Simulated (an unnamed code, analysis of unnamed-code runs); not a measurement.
## LuBrO (P4/nmm): does an added hole stay on O?

Aim: the energy barrier that a trapped hole meets when it moves from one O atom to another one nearby in LuBrO (P4/nmm). The model is a cell of 54 host atoms.

Program: the unnamed code. Level of theory: plane-wave PAW DFT, PBEsol+U; relaxation of all atoms of a supercell at fixed charge in a uniform background; PAW set soft_1. Results are calculated unless marked as measured.

## Step 1: Starting point

The cell holds 54 atoms: 18 Lu, 18 Br and 18 O. Its edges and angles: a = 11.182 Å, b = 11.182 Å, c = 8.542 Å, α = 90.0°, β = 90.0°, γ = 90.0°. It derives from LuBrO (space group P4/nmm). Nearest the centre at fractional (0.583, 0.583, 0.500): O30 at 1.32 Å, O53 at 1.32 Å, Lu43 at 1.72 Å, Lu32 at 1.72 Å, O35 at 2.95 Å, O47 at 2.95 Å, O36 at 2.95 Å, O48 at 2.95 Å.

Hubbard terms: O p 7.0 eV. They were chosen, not fitted, to curb self-interaction in the shells named, the trial site's among them. The two sites are O30 and O53. The cell's shortest repeat is 8.5 Å.

## Step 2: The cell without the carrier

The neutral cell is relaxed first, from small random displacements, so that bond lengths and moments with the carrier can be set beside those of a relaxed cell without it.

The input, neutral.relax/input.yaml:

```yaml
crystal:
  lattice:
    - [11.18182404, 0.0, 0.0]
    - [0.0, 11.18182404, 0.0]
    - [0.0, 0.0, 8.54164716]
  atoms:
    - { symbol: Lu, position: [0.0, 0.166667, 0.370273] }
    - { symbol: Lu, position: [0.166667, 0.0, 0.629727] }
    - { symbol: Br, position: [0.166667, 0.0, 0.178949] }
    - { symbol: Br, position: [0.0, 0.166667, 0.821051] }
    - { symbol: O, position: [0.0, 0.0, 0.5] }
    - { symbol: O, position: [0.166667, 0.166667, 0.5] }
    - { symbol: Lu, position: [0.0, 0.5, 0.370273] }
    - { symbol: Lu, position: [0.166667, 0.333333, 0.629727] }
    - { symbol: Br, position: [0.166667, 0.333333, 0.178949] }
    - { symbol: Br, position: [0.0, 0.5, 0.821051] }
    - { symbol: O, position: [0.0, 0.333333, 0.5] }
    - { symbol: O, position: [0.166667, 0.5, 0.5] }
    - { symbol: Lu, position: [0.0, 0.833333, 0.370273] }
    - { symbol: Lu, position: [0.166667, 0.666667, 0.629727] }
    - { symbol: Br, position: [0.166667, 0.666667, 0.178949] }
    - { symbol: Br, position: [0.0, 0.833333, 0.821051] }
    - { symbol: O, position: [0.0, 0.666667, 0.5] }
    - { symbol: O, position: [0.166667, 0.833333, 0.5] }
    - { symbol: Lu, position: [0.333333, 0.166667, 0.370273] }
    - { symbol: Lu, position: [0.5, 0.0, 0.629727] }
    - { symbol: Br, position: [0.5, 0.0, 0.178949] }
    - { symbol: Br, position: [0.333333, 0.166667, 0.821051] }
    - { symbol: O, position: [0.333333, 0.0, 0.5] }
    - { symbol: O, position: [0.5, 0.166667, 0.5] }
    - { symbol: Lu, position: [0.333333, 0.5, 0.370273] }
    - { symbol: Lu, position: [0.5, 0.333333, 0.629727] }
    - { symbol: Br, position: [0.5, 0.333333, 0.178949] }
    - { symbol: Br, position: [0.333333, 0.5, 0.821051] }
    - { symbol: O, position: [0.333333, 0.333333, 0.5] }
    - { symbol: O, position: [0.5, 0.5, 0.5] }
    - { symbol: Lu, position: [0.333333, 0.833333, 0.370273] }
    - { symbol: Lu, position: [0.5, 0.666667, 0.629727] }
    - { symbol: Br, position: [0.5, 0.666667, 0.178949] }
    - { symbol: Br, position: [0.333333, 0.833333, 0.821051] }
    - { symbol: O, position: [0.333333, 0.666667, 0.5] }
    - { symbol: O, position: [0.5, 0.833333, 0.5] }
    - { symbol: Lu, position: [0.666667, 0.166667, 0.370273] }
    - { symbol: Lu, position: [0.833333, 0.0, 0.629727] }
    - { symbol: Br, position: [0.833333, 0.0, 0.178949] }
    - { symbol: Br, position: [0.666667, 0.166667, 0.821051] }
    - { symbol: O, position: [0.666667, 0.0, 0.5] }
    - { symbol: O, position: [0.833333, 0.166667, 0.5] }
    - { symbol: Lu, position: [0.666667, 0.5, 0.370273] }
    - { symbol: Lu, position: [0.833333, 0.333333, 0.629727] }
    - { symbol: Br, position: [0.833333, 0.333333, 0.178949] }
    - { symbol: Br, position: [0.666667, 0.5, 0.821051] }
    - { symbol: O, position: [0.666667, 0.333333, 0.5] }
    - { symbol: O, position: [0.833333, 0.5, 0.5] }
    - { symbol: Lu, position: [0.666667, 0.833333, 0.370273] }
    - { symbol: Lu, position: [0.833333, 0.666667, 0.629727] }
    - { symbol: Br, position: [0.833333, 0.666667, 0.178949] }
    - { symbol: Br, position: [0.666667, 0.833333, 0.821051] }
    - { symbol: O, position: [0.666667, 0.666667, 0.5] }
    - { symbol: O, position: [0.833333, 0.833333, 0.5] }
basis:
  ecutwfc: 420
  xc_grid: 2
hamiltonian:
  xc: pbesol
  hubbard:
    sites: [{ species: O, l: p, u_eff: 7.0 }]
    projectors: ortho-atomic
  pseudopotentials: { kind: paw, paw: { folder: soft_1 }, xc_functional: pbe }
kpoints:
  mp_grid: { grid: [1, 1, 1] }
scf:
  occupations: { method: fermi_dirac, width: 0.01 }
  max_iter: 120
  lower_state_search: "off"
output:
  forces: true
relax:
  f_tol: 0.02
  max_steps: 70
  random_displacement: { amplitude: 0.04, seed: 1313 }
checkpoint:
  write: "../neutral.relax.run"
  compress: false
  write_wavefunctions: true
  write_every: 100000
```

Started as:

```console
> dft run input.yaml --threads 4 --pin off --max-ram 17899MiB --backend cpu --events-out ev --progress --plain --runs-dir out
```

Numbers of over 12 decimals in the logs are rounded to 6 here.

The log of the run:

```text
[... repeated set-up lines and file paths are left out, and long positions are rounded to six places ...]
Engine: dft, aarch64-unknown-linux-gnu
Pseudopotentials: kind: paw
Pseudopotential: Lu, paw, valence charge 25, recommended cutoff 420 eV (normal), soft_1/Lu.paw
Pseudopotential: Br, paw, valence charge 7, recommended cutoff 420 eV (normal), soft_1/Br.paw
Pseudopotential: O, paw, valence charge 6, recommended cutoff 420 eV (normal), soft_1/O.paw
Functional definition: PBEsol
  exchange = pbesol_x
  correlation = pbesol_c
Crystal: 54 atoms, lattice volume = 1067.989 Å³
Basis set: ecut = 420 eV, 20889 PW (Γ), exchange–correlation on 150×150×120 points (8 copies of the dense FFT grid, shifted against one another)
Bands: 411, of which v1, the nominal top of the filled ones, is band 342 counted from 1 (341 counted from 0)
Symmetry: 1 space group operations
k-points: 1
Non-local potential: Lu, projectors of the file, l = 0: 3, l = 1: 2, l = 2: 2, l = 3: 3
Non-local potential: Br, projectors of the file, l = 0: 2, l = 1: 2, l = 2: 2
Non-local potential: O, projectors of the file, l = 0: 2, l = 1: 2, l = 2: 1
PAW form: soft (Blöchl's): semilocal exchange-correlation on the pseudo side does not see the compensation charge
PAW frozen core: Lu, regenerated for the run's functional, and the local potential with it (the file was generated under x = pbe(κ = 0.804, μ = 0.219515), c = pbe(β = 0.066725))
PAW frozen core: Br, regenerated for the run's functional, and the local potential with it (the file was generated under x = pbe(κ = 0.804, μ = 0.219515), c = pbe(β = 0.066725))
[...]
atom  33  Br    -0.00408529     0.00127567     0.00000695
  [... 1 atom left out ...]
  atom  35  O     -0.00184417     0.00594062     0.00203287
  atom  36  O      0.00154250     0.00114308     0.00195154
  [... 6 atoms left out ...]
  atom  43  Lu     0.00650328     0.00559437    -0.00001516
  [... 2 atoms left out ...]
  atom  46  Br    -0.00650124    -0.00375488     0.00277679
  atom  47  O     -0.00397163    -0.00470386    -0.00333712
  atom  48  O     -0.00254835    -0.00139915     0.00034003
  [... 4 atoms left out ...]
  atom  53  O      0.00137507     0.00302827     0.00000324
  [... 1 atom left out ...]
  max |Σ_I F_I| component: 2.98e-4 eV/Å
--- Band table (eV) ---
  k-point 0: bands = ["-45.9294", "-45.9235", "-45.9232", "-45.9230", [... 403 left out ...] "15.4598", "15.4604", "15.6917", "15.6925"]
Occupation matrices written to <dir>
--- Relaxed structure (4 steps of the walk, 4 accepted, 0 SCFs on fresh bases) ---
  F+E_penalty+E_count = -322426.99604148 eV   max|allowed force component| = 8.669e-3 eV/Å
  atoms:
    - { symbol: Lu, position: [-0.000617, 0.166606, 0.369442] }
    - { symbol: Lu, position: [0.166038, -6.790370664576734e-5, 0.630685] }
    [... 27 atoms left out ...]
    - { symbol: O, position: [0.499413, 0.499885, 0.500125] }
    [... 1 atom left out ...]
    - { symbol: Lu, position: [0.499360, 0.666625, 0.630557] }
    - { symbol: Br, position: [0.500108, 0.666718, 0.178128] }
    [... 1 atom left out ...]
    - { symbol: O, position: [0.332785, 0.666543, 0.499826] }
    - { symbol: O, position: [0.499344, 0.833277, 0.499913] }
    [... 6 atoms left out ...]
    - { symbol: Lu, position: [0.665985, 0.499832, 0.369441] }
    [... 2 atoms left out ...]
    - { symbol: Br, position: [0.666900, 0.500025, 0.821737] }
    - { symbol: O, position: [0.666020, 0.333236, 0.500157] }
    - { symbol: O, position: [0.832758, 0.499881, 0.499910] }
    [... 4 atoms left out ...]
    - { symbol: O, position: [0.666054, 0.666556, 0.499927] }
    [... 1 atom left out ...]
[key lines of the parts left out:]
SCF converged after 5 iterations
Free energy (F): -322426.996041 eV
Fermi energy:    9.792251 eV
```

Elapsed: 67 s, on 4 threads of Arm Neoverse V2, shared host; peak memory 1.6 GiB; 4.2 min of CPU time.

The largest displacement from an ideal site is 0.015 Å.

## Step 3: The hole on the first site

The nearest neighbour or neighbours of the site start displaced and the site's starting moment is changed by the carrier's spin, since a carrier doesn't trap itself in the undistorted lattice.

The input, A.relax/input.yaml:

```yaml
crystal:
  lattice:
    - [11.18182404, 0.0, 0.0]
    - [0.0, 11.18182404, 0.0]
    - [0.0, 0.0, 8.54164716]
  atoms:
    - { symbol: Lu, position: [-0.000617, 0.166606, 0.369442] }
    - { symbol: Lu, position: [0.166038, -6.8e-05, 0.630685] }
    - { symbol: Br, position: [0.165803, -0.000263, 0.178249] }
    - { symbol: Br, position: [-0.001384, 0.167495, 0.821863] }
    - { symbol: O, position: [-0.000627, -2.2e-05, 0.500063] }
    - { symbol: O, position: [0.165966, 0.16663, 0.500108] }
    - { symbol: Lu, position: [-0.000671, 0.499949, 0.369234] }
    - { symbol: Lu, position: [0.165982, 0.333332, 0.630558] }
    - { symbol: Br, position: [0.165775, 0.332914, 0.178148] }
    - { symbol: Br, position: [0.0001, 0.500781, 0.821625] }
    - { symbol: O, position: [-0.000685, 0.333299, 0.499913] }
    - { symbol: O, position: [0.166062, 0.499922, 0.499792] }
    - { symbol: Lu, position: [-0.000602, 0.833343, 0.369317] }
    - { symbol: Lu, position: [0.166067, 0.666552, 0.630422] }
    - { symbol: Br, position: [0.166691, 0.666395, 0.178024] }
    - { symbol: Br, position: [-0.000623, 0.834053, 0.8217] }
    - { symbol: O, position: [-0.00058, 0.66664, 0.499843] }
    - { symbol: O, position: [0.166049, 0.833258, 0.49994] }
    - { symbol: Lu, position: [0.332642, 0.166624, 0.369449] }
    - { symbol: Lu, position: [0.49935, -7.0e-05, 0.630599] }
    - { symbol: Br, position: [0.499024, 0.000213, 0.178191] }
    - { symbol: Br, position: [0.331933, 0.166427, 0.821846] }
    - { symbol: O, position: [0.332659, -5.6e-05, 0.500077] }
    - { symbol: O, position: [0.499281, 0.166626, 0.499957] }
    - { symbol: Lu, position: [0.313477, 0.499882, 0.354577] }
    - { symbol: Lu, position: [0.499314, 0.313889, 0.645463] }
    - { symbol: Br, position: [0.499209, 0.333574, 0.17835] }
    - { symbol: Br, position: [0.333224, 0.499835, 0.821873] }
    - { symbol: O, position: [0.332677, 0.333295, 0.50004] }
    - { symbol: O, position: [0.499413, 0.499885, 0.500125], spin: 1.0 }
    - { symbol: Lu, position: [0.332677, 0.833336, 0.369353] }
    - { symbol: Lu, position: [0.49936, 0.685942, 0.645308] }
    - { symbol: Br, position: [0.500108, 0.666718, 0.178128] }
    - { symbol: Br, position: [0.332805, 0.832948, 0.821748] }
    - { symbol: O, position: [0.332785, 0.666543, 0.499826] }
    - { symbol: O, position: [0.499344, 0.833277, 0.499913] }
    - { symbol: Lu, position: [0.665991, 0.166615, 0.369399] }
    - { symbol: Lu, position: [0.83266, -0.000171, 0.630512] }
    - { symbol: Br, position: [0.832588, -0.000603, 0.178241] }
    - { symbol: Br, position: [0.665193, 0.166519, 0.821796] }
    - { symbol: O, position: [0.665972, -8.8e-05, 0.499863] }
    - { symbol: O, position: [0.832623, 0.166528, 0.499984] }
    - { symbol: Lu, position: [0.685302, 0.499832, 0.35469] }
    - { symbol: Lu, position: [0.832713, 0.333212, 0.630602] }
    - { symbol: Br, position: [0.83246, 0.332838, 0.17828] }
    - { symbol: Br, position: [0.6669, 0.500025, 0.821737] }
    - { symbol: O, position: [0.66602, 0.333236, 0.500157] }
    - { symbol: O, position: [0.832758, 0.499881, 0.49991] }
    - { symbol: Lu, position: [0.666009, 0.833229, 0.369321] }
    - { symbol: Lu, position: [0.83274, 0.666512, 0.630418] }
    - { symbol: Br, position: [0.833351, 0.666157, 0.178221] }
    - { symbol: Br, position: [0.666084, 0.833253, 0.821621] }
    - { symbol: O, position: [0.666054, 0.666556, 0.499927] }
    - { symbol: O, position: [0.832727, 0.833271, 0.499878] }
total_charge: 1
basis:
  ecutwfc: 420
  xc_grid: 2
hamiltonian:
  xc: pbesol
  hubbard:
    sites: [{ species: O, l: p, u_eff: 7.0 }]
    projectors: ortho-atomic
  pseudopotentials: { kind: paw, paw: { folder: soft_1 }, xc_functional: pbe }
kpoints:
  mp_grid: { grid: [1, 1, 1] }
magnetization:
  spin_polarized: true
  initial_magnetization: 1
  spin_locking: { lock_magnetization: hard }
scf:
  occupations: { method: fermi_dirac, width: 0.01 }
  max_iter: 120
  lower_state_search: "off"
output:
  forces: true
relax:
  f_tol: 0.015
  max_steps: 70
  escape_saddle: false
checkpoint:
  write: "../A.relax.run"
  compress: false
  write_wavefunctions: true
  write_every: 100000
```

The log of the run:

```text
[...]
Crystal: 54 atoms, lattice volume = 1067.989 Å³
Basis set: ecut = 420 eV, 20889 PW (Γ), exchange–correlation on 150×150×120 points (8 copies of the dense FFT grid, shifted against one another)
Bands: 411, of which v1, the nominal top of the filled ones, is band 342 counted from 1 (341 counted from 0)
[... 1 set-up line as in the run before ...]
[...]
k-points: 1
[...]
Starting moments: Σ|m| = 1 μB on 1 of 54 sites
[...]
SCF iter   1: F=—  HF=-322484.778601 eV  |F-HF|=—  |Δ(HF+E_count)|=         —  Δρ=4.69e-2 (↑4.66e-2 ↓4.69e-2)  dr2=3.00e2  dr2_m=1.67e-1  M=1.000 μB ∫|m|=1.469 μB  β_m=0.30  ethr=3.10e-3  ⟨swp⟩=5.0  Hψ=3360  notcnv=0  defer=55
[...]
spin=Collinear: Resta preconditioning applied to the charge; magnetization (m = ρ↑ − ρ↓) channel mixes plain (no charge-response kernel on spin).
SCF iter   2: F=—  HF=-322450.876485 eV  |F-HF|=—  |Δ(HF+E_count)|=    3.39e1  Δρ=2.60e-2 (↑2.56e-2 ↓2.60e-2)  dr2=8.71e1  dr2_m=1.26e-1  M=1.000 μB ∫|m|=1.372 μB  β_m=0.46  ethr=3.10e-3  ⟨swp⟩=5.0  Hψ=1671  notcnv=0  defer=125
[...]
SCF iter  13: F=-322433.520690 eV  HF=-322433.520692 eV  |F-HF|=1.54e-6  |Δ(HF+E_count)|=   6.34e-6  Δρ=9.05e-6 (↑6.92e-6 ↓9.05e-6)  dr2=2.98e-6  dr2_m=1.26e-7  M=1.000 μB ∫|m|=1.099 μB  ethr=8.24e-10  ⟨swp⟩=6.0  Hψ=4151  notcnv=0
SCF 1 converged in 13 iterations: F = -322433.520690 eV  dr2 = 2.98e-6
[...]
relax step   1: F+E_penalty+E_count = -322433.52069025 eV  Δ(F+E_penalty+E_count) = +0.000e0 eV  max|allowed force component| = 1.667e0 eV/Å  Δτ_max = 0.0000 Å  (13 SCF iters, dr2 threshold 5.63e-6 eV, accepted)
[...]
relax step   2: F+E_penalty+E_count = -322434.22919214 eV  Δ(F+E_penalty+E_count) = -7.085e-1 eV  max|allowed force component| = 1.338e0 eV/Å  Δτ_max = 0.1766 Å  (12 SCF iters, dr2 threshold 1.00e-4 eV, accepted)
relax step   3: F+E_penalty+E_count = -322433.76163279 eV  Δ(F+E_penalty+E_count) = +4.676e-1 eV  max|allowed force component| = 2.713e0 eV/Å  Δτ_max = 0.1962 Å  (8 SCF iters, dr2 threshold 1.00e-4 eV, rejected (line search))
[...]
SCF iter  11: F=-322434.601505 eV  HF=-322434.601505 eV  |F-HF|=2.88e-8  |Δ(HF+E_count)|=   1.16e-7  Δρ=1.42e-6 (↑1.37e-6 ↓1.42e-6)  dr2=8.30e-8  dr2_m=5.17e-11  M=1.000 μB ∫|m|=1.155 μB  ethr=1.46e-11  ⟨swp⟩=5.5  Hψ=3561  notcnv=0
SCF 4 converged in 11 iterations: F = -322434.601505 eV  dr2 = 8.30e-8
relax step   4: F+E_penalty+E_count = -322434.60150495 eV  Δ(F+E_penalty+E_count) = -3.723e-1 eV  max|allowed force component| = 8.840e-3 eV/Å  Δτ_max = 0.0886 Å  (11 SCF iters, accepted)
NSCF: frozen V_eff on 1 k-points
[...]
SCF converged after 11 iterations
Stability checked in part: among states of this total moment the steps that led to this state did not find it unstable. No probe was made; neither looks for a lower state of another moment (fixed_total_moment; see scf.lower_state_search)
Magnetization: 1.0000 μB (342.0000 up, 341.0000 down)
Absolute magnetization: 1.1498 μB (∫|ρ↑−ρ↓|, with the PAW one-centre terms)
[...]
Per-site moments (μB) at R_I (Å): [(0.000792464, 0.895819), (0.000792249, 0.895837), (0.039702, 1.278722), [... 51 left out ...]
Free energy (F): -322434.601505 eV
[...]
Internal energy: -322434.600995 eV  (E = F + TS)
E sigma→0 (E₀):  -322434.601250 eV
Entropy (-TS):   -0.000509 eV (-0.009 meV/atom)
Fermi energy:    7.564304 (↑ 9.764025, ↓ 7.546917) eV
[...]
--- Forces (eV/Å), atoms counted from 1 ---
  atom   1  Lu    -0.00076451     0.00066527    -0.00387816
  atom   2  Lu     0.00018556    -0.00014767     0.00365291
  [... 27 atoms left out ...]
  atom  30  O      0.00186892     0.00101363    -0.00029584
  [... 1 atom left out ...]
  atom  32  Lu    -0.00077341    -0.00191245     0.00172867
  atom  33  Br    -0.00046536     0.00488236    -0.00139100
  [... 1 atom left out ...]
  atom  35  O      0.00454035    -0.00421236    -0.00001219
  atom  36  O     -0.00053337    -0.00391664     0.00034536
  [... 6 atoms left out ...]
  atom  43  Lu    -0.00281859    -0.00070866    -0.00100859
  [... 2 atoms left out ...]
  atom  46  Br     0.00409614    -0.00006218     0.00111486
  atom  47  O     -0.00457254     0.00455884     0.00021786
  atom  48  O     -0.00367237    -0.00101247    -0.00105305
  [... 4 atoms left out ...]
  atom  53  O     -0.00585672    -0.00516688    -0.00040679
  [... 1 atom left out ...]
  max |Σ_I F_I| component: 2.86e-5 eV/Å
--- Band table (eV) ---
[...]
Occupation matrices written to <dir>
--- Relaxed structure (4 steps of the walk, 3 accepted, 0 SCFs on fresh bases) ---
  F+E_penalty+E_count = -322434.60150495 eV   max|allowed force component| = 8.840e-3 eV/Å
  atoms:
    - { symbol: Lu, position: [-0.000647, 0.166589, 0.369352] }
    - { symbol: Lu, position: [0.166015, -7.040561775526834e-5, 0.630594] }
    [... 27 atoms left out ...]
    - { symbol: O, position: [0.499376, 0.499928, 0.499967] }
    [... 1 atom left out ...]
    - { symbol: Lu, position: [0.499394, 0.666655, 0.630505] }
    - { symbol: Br, position: [0.499574, 0.666514, 0.178437] }
    [... 1 atom left out ...]
    - { symbol: O, position: [0.332657, 0.666665, 0.499969] }
    - { symbol: O, position: [0.499382, 0.833320, 0.499822] }
    [... 6 atoms left out ...]
    - { symbol: Lu, position: [0.666116, 0.499935, 0.369432] }
    [... 2 atoms left out ...]
    - { symbol: Br, position: [0.666070, 0.499902, 0.821517] }
    - { symbol: O, position: [0.666100, 0.333195, 0.499973] }
    - { symbol: O, position: [0.832777, 0.499938, 0.500137] }
    [... 4 atoms left out ...]
    - { symbol: O, position: [0.666140, 0.666668, 0.499978] }
    [... 1 atom left out ...]
```

Elapsed: 2.8 min, on 4 threads; peak memory 2.6 GiB; 11 min of CPU time.

The steps of the relaxation:

```csv
step,energy less that of the first step (eV),largest force component (eV/Å)
1,0.0000,1.6674
2,-0.7085,1.3379
3,-0.2409,2.7132
4,-1.0808,0.0088
```

Relaxation step 3 was tried and not accepted.

The atoms that moved most (Å):

```csv
atom,dx,dy,dz,length
Lu26,0.000,0.216,-0.128,0.251
Lu32,0.000,-0.216,-0.126,0.250
Lu25,0.214,0.001,0.127,0.249
Lu43,-0.215,0.001,0.126,0.249
Br4,0.006,-0.008,0.000,0.010
Br10,-0.006,-0.008,0.001,0.010
Br22,0.009,0.002,-0.001,0.010
Br46,-0.009,-0.001,-0.002,0.010
```

The moves above count from the input, in which the site's nearest neighbours were already displaced; the distances below compare with the cell without the carrier.

Distances from O30 without and with the hole:

```csv
atom,without (Å),with (Å)
Lu43,2.17,2.17
Lu32,2.17,2.17
Lu26,2.17,2.17
Lu25,2.17,2.17
O47,2.63,2.64
O35,2.64,2.64
O53,2.64,2.64
O29,2.64,2.64
```

The largest changes of the moments are 0.04 μB on Br27, 0.04 μB on Br28 and 0.04 μB on Br46. The carrier did not stay on the chosen site.

## Step 4: Results

```
carrier trapped on the chosen site     : no
size of the moment change on that site : 0.01 μB
```

**Reading.** With PBEsol+U (7 eV) (O p 7.0 eV) the hole does not stay on the chosen O atom: it is spread over about 29 atoms in effect, so no hop between such sites was computed. The search for lower electronic states was switched off. Another U, a hybrid or another start may give another answer. What this leaves open: sampling at the zone centre alone can move energies of charged and open-shell states by tenths of an eV or more in cells of this size; the images are only 8.5 Å apart; gap and trapping depend on the U chosen (O p 7.0 eV); spin–orbit coupling, which can matter with heavy atoms, is left out.

[Logs are printed without paths, hosts, clocks, repeated set-up lines and the standing remarks that a program may print on its own settings, such as how far it seeks lower states.]

[Hosts, paths, dates, database ids (printed as entryN), source tags and the programs' standing remarks are cut or masked in the printed files.]
